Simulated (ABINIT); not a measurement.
Two runs on AgBr (Bromargyrite).

```
Ag Br
1.0
     0.00000    2.88725    2.88725
     2.88725    0.00000    2.88725
     2.88725    2.88725    0.00000
Ag Br
1 1
Direct
  0.00000 0.00000 0.00000
  0.50000 0.50000 0.50000
```

The cell and positions come from the Crystallography Open Database and are kept as given unless a step says otherwise.

The first (ABINIT, G0W0 on PBE, norm-conserving files, 4×4×4 mesh, 139 bands, screening to 163.3 eV, Godby-Needs plasmon pole) moved the gap on the mesh from 0.68 eV to 1.64 eV.

Question: What gap does the second give (ABINIT, evGW on PBE, norm-conserving files, 4×4×4 mesh, 139 bands, screening to 163.3 eV, Godby-Needs plasmon pole, carried to self-consistency)?

2.15 eV, that is +0.51 eV from the first. Updating W too weakens the screening and widens the gap further.

The 4×4×4 mesh is coarse for this cell, which bears on the long-range parts of exchange and screening.

In the updated screening the q = 0 part is built from Kohn-Sham bands under a rigid shift, the other q from the quasiparticle levels.

Wall times in the study that this comes from, which may hold more runs than are used here (ABINIT, PBE, AgBr, 2 atoms, cutoff 37 Ha), all on 8 MPI ranks of Arm Neoverse V2, shared host:

| run | k-mesh | bands | screening cutoff | frequencies | runs | wall time |
| --- | --- | --- | --- | --- | --- | --- |
| SCF | 6×6×6 | – | – | – | 1 | 6.7 s |
| states at fixed density | 4×4×4 | 147 | – | – | 1 | 30 s |
| screening | 4×4×4 | 139 | 6 Ha | plasmon pole | 1 | 20 s |
| G0W0 self-energy | 4×4×4 | 139 | 6 Ha | plasmon pole | 1 | 7.8 s |
| screening, one cycle | 4×4×4 | 139 | 6 Ha | plasmon pole | 6 | 4.7 to 17 s each |
| evGW self-energy, one cycle | 4×4×4 | 139 | 6 Ha | plasmon pole | 3 | 2.1 min each |

Each time is that of one step. Some steps read the files of earlier runs, which need not all be listed here.

[Paths, hosts, dates, memory and timing lines, banners, echoed tables and standing remarks are left out of the program output.]

[Logs are printed without paths, hosts, clocks, repeated set-up lines and the standing remarks that a program may print on its own settings, such as how far it seeks lower states.]

[Runs of the session that timed out or met a known fault of the program may be left out.]

[Hosts, paths, dates, database ids (printed as entryN), source tags and the programs' standing remarks are cut or masked in the printed files.]

[G0W0 gaps are taken among the corrected bands and points alone; a level outside them can change the order at an edge.]

[Where the unnamed code stands beside ABINIT at settings called matched, ABINIT's density can come from a denser mesh and the files from another edition; pairs whose starting gaps differed by over 0.03 eV were left out, so agreement reads better than it is.]
